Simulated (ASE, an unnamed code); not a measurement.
## A ladder of settings on NdH2 with scattered vacancies (95 atoms)

Aim: see how far forces, energy and pressure of NdH2 with scattered vacancies (95 atoms) move when the settings change, and what each change costs.

Program: the unnamed code. Level of theory: Kohn-Sham DFT, PBE, PAW (set soft_2), plane waves. Results are calculated unless marked as measured.

Report form: the programs' logs are mostly left out.

In doubt: a part-filled 4f shell, where there is one, can sit in one of many states, so energies may not be the lowest and differences between runs may mislead; derivatives with an open 4f shell can jump between states, which bears on forces and vibrations.

### 1. Set-up

The cell holds 95 atoms: 32 Nd and 63 H. Cell: a = 10.940 Å, b = 10.940 Å, c = 10.940 Å, α = 90.0°, β = 90.0°, γ = 90.0°. It derives from NdH2 (fluorite-type), repeated 2×2×2. Fluorite-type NdH2 (a = 5.47 Å), 2 x 2 x 2 conventional cells, 1 H removed at random; not relaxed, displaced by a Gaussian of 0.02 Å.

What the set-up can't give: Sampling is at Γ alone, for a cell whose shortest periodic width is 11 Å. The levels lack spin–orbit coupling, which is large for the heavy elements here.

### 2. Plane-wave single point

This run is the reference for what follows, at a cutoff of 420 eV.

File input.yaml:

```yaml
crystal:
  lattice:
    - [10.94, 0.0, 0.0]
    - [0.0, 10.94, 0.0]
    - [0.0, 0.0, 10.94]
  atoms:
    - { symbol: Nd, position: [0.99905, 0.00158, 0.99855], spin: 3.0 }
    - { symbol: H, position: [0.12275, 0.12734, 0.12304] }
    - { symbol: H, position: [0.37568, 0.37676, 0.3742] }
    - { symbol: Nd, position: [0.99924, 0.25182, 0.2483], spin: 3.0 }
    - { symbol: H, position: [0.12348, 0.37488, 0.37394] }
    - { symbol: H, position: [0.37155, 0.12332, 0.12519] }
    - { symbol: Nd, position: [0.25086, 0.00108, 0.25472], spin: 3.0 }
    - { symbol: H, position: [0.37555, 0.12517, 0.37716] }
    - { symbol: H, position: [0.12318, 0.37301, 0.12861] }
    - { symbol: Nd, position: [0.24613, 0.24823, 0.99847], spin: 3.0 }
    - { symbol: H, position: [0.37487, 0.373, 0.12226] }
    - { symbol: H, position: [0.12446, 0.12499, 0.37354] }
    - { symbol: Nd, position: [0.00013, 0.99879, 0.49938], spin: 3.0 }
    - { symbol: H, position: [0.12537, 0.12255, 0.62617] }
    - { symbol: H, position: [0.37388, 0.37409, 0.87608] }
    - { symbol: Nd, position: [0.99984, 0.25132, 0.75052], spin: 3.0 }
    - { symbol: H, position: [0.12406, 0.37077, 0.87522] }
    - { symbol: H, position: [0.37439, 0.12189, 0.62316] }
    - { symbol: Nd, position: [0.25262, 0.99959, 0.75195], spin: 3.0 }
    - { symbol: H, position: [0.37109, 0.12006, 0.87537] }
    - { symbol: H, position: [0.12546, 0.37525, 0.62561] }
    - { symbol: Nd, position: [0.24749, 0.25065, 0.50316], spin: 3.0 }
    - { symbol: H, position: [0.12339, 0.12799, 0.88021] }
    - { symbol: Nd, position: [0.00032, 0.49789, 0.00252], spin: 3.0 }
    - { symbol: H, position: [0.12005, 0.6252, 0.12502] }
    - { symbol: H, position: [0.37638, 0.87307, 0.37422] }
    - { symbol: Nd, position: [0.99998, 0.74946, 0.24775], spin: 3.0 }
    - { symbol: H, position: [0.12454, 0.87727, 0.37616] }
    - { symbol: H, position: [0.37692, 0.62411, 0.12444] }
    - { symbol: Nd, position: [0.25205, 0.50133, 0.24863], spin: 3.0 }
    - { symbol: H, position: [0.37647, 0.62555, 0.37491] }
    - { symbol: H, position: [0.12692, 0.8766, 0.12213] }
    - { symbol: Nd, position: [0.24747, 0.74715, 0.00111], spin: 3.0 }
    - { symbol: H, position: [0.37481, 0.87397, 0.12638] }
    - { symbol: H, position: [0.1217, 0.62529, 0.37434] }
    - { symbol: Nd, position: [0.99938, 0.49815, 0.49754], spin: 3.0 }
    - { symbol: H, position: [0.12382, 0.62529, 0.62396] }
    - { symbol: H, position: [0.37251, 0.87581, 0.87374] }
    - { symbol: Nd, position: [0.99999, 0.74908, 0.74345], spin: 3.0 }
    - { symbol: H, position: [0.12472, 0.8747, 0.87214] }
    - { symbol: H, position: [0.37321, 0.62513, 0.62471] }
    - { symbol: Nd, position: [0.25057, 0.49958, 0.74959], spin: 3.0 }
    - { symbol: H, position: [0.37287, 0.62189, 0.87779] }
    - { symbol: H, position: [0.12575, 0.87354, 0.62578] }
    - { symbol: Nd, position: [0.25028, 0.75223, 0.50131], spin: 3.0 }
    - { symbol: H, position: [0.37737, 0.87316, 0.62387] }
    - { symbol: H, position: [0.12724, 0.62847, 0.87387] }
    - { symbol: Nd, position: [0.4986, 0.99802, 0.00117], spin: 3.0 }
    - { symbol: H, position: [0.62175, 0.12402, 0.12837] }
    - { symbol: H, position: [0.87849, 0.37338, 0.37512] }
    - { symbol: Nd, position: [0.5003, 0.2532, 0.25032], spin: 3.0 }
    - { symbol: H, position: [0.62738, 0.37438, 0.37597] }
    - { symbol: H, position: [0.87578, 0.12659, 0.12336] }
    - { symbol: Nd, position: [0.74931, 0.99982, 0.25191], spin: 3.0 }
    - { symbol: H, position: [0.87596, 0.12283, 0.37319] }
    - { symbol: H, position: [0.62253, 0.37774, 0.12336] }
    - { symbol: Nd, position: [0.75218, 0.248, 0.00128], spin: 3.0 }
    - { symbol: H, position: [0.87288, 0.37641, 0.12515] }
    - { symbol: H, position: [0.62724, 0.12207, 0.37275] }
    - { symbol: Nd, position: [0.49913, 0.99992, 0.50054], spin: 3.0 }
    - { symbol: H, position: [0.6235, 0.1252, 0.6239] }
    - { symbol: H, position: [0.87598, 0.37438, 0.8719] }
    - { symbol: Nd, position: [0.49996, 0.251, 0.74912], spin: 3.0 }
    - { symbol: H, position: [0.62588, 0.37372, 0.8739] }
    - { symbol: H, position: [0.87547, 0.12348, 0.62833] }
    - { symbol: Nd, position: [0.74801, 0.00186, 0.74866], spin: 3.0 }
    - { symbol: H, position: [0.87684, 0.12612, 0.87091] }
    - { symbol: H, position: [0.62707, 0.37285, 0.62541] }
    - { symbol: Nd, position: [0.747, 0.24976, 0.50089], spin: 3.0 }
    - { symbol: H, position: [0.87475, 0.37458, 0.62717] }
    - { symbol: H, position: [0.62347, 0.12435, 0.87701] }
    - { symbol: Nd, position: [0.49873, 0.50187, 0.00024], spin: 3.0 }
    - { symbol: H, position: [0.62124, 0.62594, 0.12316] }
    - { symbol: H, position: [0.87531, 0.87284, 0.37435] }
    - { symbol: Nd, position: [0.50274, 0.74957, 0.25105], spin: 3.0 }
    - { symbol: H, position: [0.62741, 0.87495, 0.37157] }
    - { symbol: H, position: [0.87747, 0.62605, 0.12607] }
    - { symbol: Nd, position: [0.7472, 0.50027, 0.2504], spin: 3.0 }
    [... 11 atom lines left out ...]
    - { symbol: Nd, position: [0.7483, 0.50265, 0.75008], spin: 3.0 }
    - { symbol: H, position: [0.87387, 0.62644, 0.87591] }
    - { symbol: H, position: [0.6277, 0.8731, 0.6259] }
    - { symbol: Nd, position: [0.74788, 0.7513, 0.50008], spin: 3.0 }
    - { symbol: H, position: [0.87478, 0.87555, 0.62482] }
    - { symbol: H, position: [0.624, 0.62404, 0.87266] }
magnetization:
  spin_polarized: true
kpoints:
  mp_grid: { grid: [1, 1, 1] }
hamiltonian:
  xc: pbe
scf:
  occupations: { method: gaussian, width: 0.05 }
  lower_state_search: "off"
output:
  forces: true
  stress: true
  populations: true
  dos:
    method: { smearing: { sigma: 0.15 } }
    de: 0.1
    projected: { site_lists: { H: [H], Nd: [Nd] } }
  eigenvalues: true
  write_density: true
  write_potential: true
  volumetric_format: npy
  elf: true
```

Command:

```
$ dft run input.yaml --threads 8 --pin off --max-ram 15872MiB --backend cpu --events-out ev --progress --plain --runs-dir out
```

The job ended after 8.2 min (8 threads of Arm Neoverse V2, shared host; peak memory 3.8 GiB).

The program notes that starting moments were not kept and the stability of the SCF solution was not settled. Further notices: spin hold released.

Numbers from this run:

```yaml
free_energy: -235649.7208 eV
free_energy_per_atom: -2480.5234 eV/atom
scf_cycles: 87
pressure: 1.632 GPa
r_m_s_force_component: 0.1134 eV/Å
longest_force: 0.5729 eV/Å
fermi_energy: 10.25 eV
levels_partly_filled_by_over_2_per_cent: 5
total_moment: 116.2 μB
absolute_moment: 124.7 μB
spilling_of_the_projection: 0.001492
```

The r.m.s. force component of 0.11 eV/Å and the pressure of 1.6 GPa set the scale for the differences below.

### 3. RPW86 exchange with PBE correlation+rVV10

The model changes to rPW86 exchange with PBE correlation+rVV10: the semilocal functional is swapped along with the treatment of dispersion, so the differences belong to both.

This step: Kohn-Sham DFT, rPW86 exchange with PBE correlation+rVV10, PAW (set soft_2), plane waves (unnamed code).

input.yaml, the sections that differ from step 2:

```yaml
hamiltonian:
  xc: { exchange: rpw86, correlation: pbe }
  dispersion: rvv10
output:
  forces: true
  stress: true
  populations: true
  dos:
    method: { smearing: { sigma: 0.1 } }
    de: 0.1
    projected: { site_lists: { H: [H], Nd: [Nd] } }
  eigenvalues: true
# crystal, magnetization, kpoints, scf: as in step 2
```

Wall time 24 min (8 threads); peak memory 4.5 GiB.

Keys that differ from the reference: hamiltonian.dispersion = "rvv10", hamiltonian.xc removed, hamiltonian.xc.correlation = "pbe" and hamiltonian.xc.exchange = "rpw86".

Forces differ from the reference by 31 meV/Å r.m.s., 27 % of their size; the pressure by +0.23 GPa. The magnetic state differs (moment 87.0 against 116.2 μB, single sites by up to 6.2 μB), so this needn't be the setting's effect alone.

### 4. Cutoff 200 eV

The basis is cut, and this run measures the price in accuracy. It goes from 420 to 200 eV.

This step: Kohn-Sham DFT, PBE, PAW (set soft_2), plane waves (unnamed code).

input.yaml, the sections that differ from step 3:

```yaml
hamiltonian:
  xc: pbe
output:
  forces: true
  stress: true
  populations: true
  dos:
    method: { smearing: { sigma: 0.15 } }
    de: 0.1
    projected: { site_lists: { H: [H], Nd: [Nd] } }
  eigenvalues: true
basis:
  ecutwfc: "200 eV"
# crystal, magnetization, kpoints, scf: as in step 3
```

Wall time 7.6 min (8 threads); peak memory 1.9 GiB.

Residual by cycle:

cycle, log10 residual and a bar from the least value:
```
        1        2.9 #########################
        8        3.8 ##############################
       15        3.9 ##############################
       22        3.6 ############################
       29        3.7 #############################
       36        3.5 ############################
       44        3.3 ###########################
       51        2.3 ######################
       58        3.3 ###########################
       65        1.0 ################
       72        2.9 #########################
       79       -2.5
```

The run was cut off at its time limit.

After 79 cycles the residual stands at 0.0034.

The session had allowed this step about 7.6 min.

### 5. Functional r2SCAN (500 eV)

The meta-GGA r2SCAN uses the kinetic energy density as well as the density and its gradient. Besides, the cutoff goes from 420 to 500 eV.

This step: Kohn-Sham DFT, r2SCAN, PAW (set soft_2), plane waves (unnamed code).

input.yaml, as its differences from that of step 4:

```diff
@@ -12,3 +12,3 @@
 hamiltonian:
-  xc: pbe
+  xc: r2scan
 scf:
@@ -25,3 +25 @@
   eigenvalues: true
-basis:
-  ecutwfc: "200 eV"
```

It took 17 min on 8 threads; peak memory 5.9 GiB.

The run was cut off at the time limit after its SCF cycle had converged; no result of it is taken.

Runs without a result: cutoff 200 eV (cut at the time limit); functional r2SCAN (500 eV) (cut at the time limit).

### 6. The ladder side by side

Differences are against the plane-wave reference (Kohn-Sham DFT, PBE, PAW (set soft_2), plane waves), whose r.m.s. force component is 0.113 eV/Å. Times are for 8 threads of Arm Neoverse V2, shared host. The reference's time includes ELF and grids, which some other runs skip.

```csv
run,"Δ force, r.m.s. (meV/Å)",share of r.m.s. force (%),Δ pressure (GPa),cycles,time,host memory (GiB),moment (μB)
reference,-,-,-,87,8.2 min,3.8,116.2
rPW86 exchange with PBE correlation+rVV10 †,31.0,27.4,0.230,95,24 min,4.5,87.0
```

† The run ended on another magnetic state or by a fallback minimiser, so its differences needn't be the setting's alone.

### 7. The reference in detail

With the settings judged, the reference run is read for its physics.

Neighbours are counted within 2.83 Å (H-Nd).

Length of the force by element and coordination:

| element | coordination | atoms | mean length of the force (eV/Å) | spread | least | most |
| --- | --- | --- | --- | --- | --- | --- |
| H | all | 63 | 0.124 | 0.0548 | 0.0257 | 0.288 |
| Nd | all | 32 | 0.261 | 0.103 | 0.0647 | 0.573 |
| Nd | 7 | 4 | 0.222 | 0.0746 | 0.126 | 0.323 |
| Nd | 8 | 28 | 0.266 | 0.105 | 0.0647 | 0.573 |

Löwdin charges by element and coordination (they lack the spilled electrons, 0.0080 e an atom on average):

| element | coordination | atoms | mean charge (e) | spread | least | most |
| --- | --- | --- | --- | --- | --- | --- |
| H | all | 63 | -0.115 | 0.0028 | -0.120 | -0.107 |
| Nd | all | 32 | 0.250 | 0.0145 | 0.229 | 0.305 |
| Nd | 7 | 4 | 0.242 | 0.0043 | 0.237 | 0.249 |
| Nd | 8 | 28 | 0.251 | 0.0152 | 0.229 | 0.305 |

Magnetic moments by element and coordination:

| element | coordination | atoms | mean moment (μB) | spread | least | most |
| --- | --- | --- | --- | --- | --- | --- |
| H | all | 63 | 0.0073 | 0.0024 | 0.0038 | 0.014 |
| Nd | all | 32 | 2.98 | 1.08 | -3.02 | 3.25 |
| Nd | 7 | 4 | 3.24 | 0.0071 | 3.23 | 3.25 |
| Nd | 8 | 28 | 2.95 | 1.15 | -3.02 | 3.19 |

States in the cell by windows of 1 eV, zero at the Fermi level; the larger projections on atomic orbitals stand beside the total:

```csv
from (eV),to (eV),total up,total down,Nd f,H s,Nd d,Nd p
-18,-17,3.2,80.0,0.1,1.8,1.1,79.9
-17,-16,0.0,12.6,0.0,0.0,0.0,12.6
-16,-8,0.0,0.0,0.0,0.0,0.0,0.0
-8,-7,0.2,0.0,0.0,0.1,0.0,0.0
-7,-6,0.8,1.0,0.0,0.7,0.0,0.0
-6,-5,9.9,3.9,0.1,5.9,4.1,0.4
-5,-4,16.1,20.9,0.4,17.8,11.0,1.8
-4,-3,28.8,29.2,2.7,29.1,23.7,2.3
-3,-2,7.8,7.7,1.8,11.8,0.7,0.9
-2,-1,4.0,0.8,0.2,0.2,4.1,0.0
-1,0,117.1,6.2,107.3,0.3,14.3,0.3
```

Between -26 and -18 eV lie 96 more states.

The stored curve holds about 446 of the 511 electrons; the rest, give or take the few that broadening carries across the Fermi level, lie in deeper levels below its range.

The levels nearest the highest filled one (over half full), pooled over k-points and spins:

```
level less the highest filled one (eV)  occupation
                                -0.217           1
                                -0.216           1
                                -0.211           1
                                -0.200           1
                                -0.142           1
                                     0       0.567
                                0.0148       0.402
                                0.0158       0.391
                                 0.021       0.336
                                0.0248       0.297
                                0.0982       0.005
                                 0.105       0.002
```

Spin density in the ac plane at fractional y = 0.120, with atoms of H within 0.2 Å of it.

Values in units of 1e-2 e/Å³, 13 rows by 16 columns, each cell a mean:
```
 2.4  0.8  0.6  2.0  2.1  0.8  0.5  1.9  2.2  0.8  0.7  2.0  2.3  1.1  0.8  2.1
 1.2 -1.4 -2.4  0.9  1.3 -1.6 -2.4  0.8  1.1 -1.4 -2.1  1.0  1.3 -1.2 -2.6  0.8
 2.1  0.9  0.6  1.9  2.4  0.9  0.6  1.9  2.2  0.9  0.7  2.1  2.3  0.7  0.4  1.7
 2.1  1.3  1.3  2.3  2.6  1.5  1.2  2.2  2.5  1.5  1.3  2.6  2.8  1.6  1.2  1.9
 0.5 -0.9 -1.1  1.1  1.3 -1.2 -2.1  1.0  1.3 -1.2 -2.1  1.0  1.6 -0.3 -1.6  0.3
-0.1 -0.5 -0.2  1.5  1.8  0.2 -0.4  1.5  1.9  0.1 -0.2  1.6  1.8  0.3 -0.7 -0.1
 0.4  0.0  0.7  2.2  2.5  1.5  1.3  2.5  2.7  1.7  1.4  2.4  2.3  1.1  0.0  0.2
-0.2 -0.8 -0.7  1.3  1.6 -0.5 -1.5  1.1  1.6 -0.5 -1.2  1.2  1.5 -0.1 -1.3 -0.3
 1.0  0.0 -0.2  1.4  1.7 -0.5 -1.2  1.1  1.4 -0.6 -1.6  1.1  1.7  0.2 -0.7  0.7
 2.3  1.6  1.5  2.6  2.8  1.7  1.3  2.2  2.3  1.4  1.3  2.5  2.7  1.8  1.4  2.1
 1.7  0.2 -0.2  1.4  1.8  0.0 -0.2  1.4  1.6  0.0 -0.4  1.5  1.9  0.2 -0.2  1.4
 1.2 -1.3 -2.1  0.9  1.2 -1.4 -2.1  0.9  1.2 -1.3 -2.0  1.0  1.4 -1.1 -2.4  0.8
 2.6  1.4  1.1  2.2  2.3  1.2  1.1  2.3  2.5  1.3  1.1  2.2  2.5  1.5  1.2  2.4
```
Columns run along a (10.9 Å), rows up along c (10.9 Å). Atoms in or near the plane, at fractional coordinates: H at (0.12, 0.12), H at (0.37, 0.13), H at (0.38, 0.38), H at (0.12, 0.37), H at (0.13, 0.63), H at (0.37, 0.62), H at (0.37, 0.88), H at (0.12, 0.88), H at (0.62, 0.13), H at (0.88, 0.12), H at (0.88, 0.37), H at (0.63, 0.37), H at (0.62, 0.62), H at (0.88, 0.63) and more.

(Part 1 of 2 ends here.)

[Logs are printed without paths, hosts, clocks, repeated set-up lines and the standing remarks that a program may print on its own settings, such as how far it seeks lower states.]

[Hosts, paths, dates, database ids (printed as entryN), source tags and the programs' standing remarks are cut or masked in the printed files.]
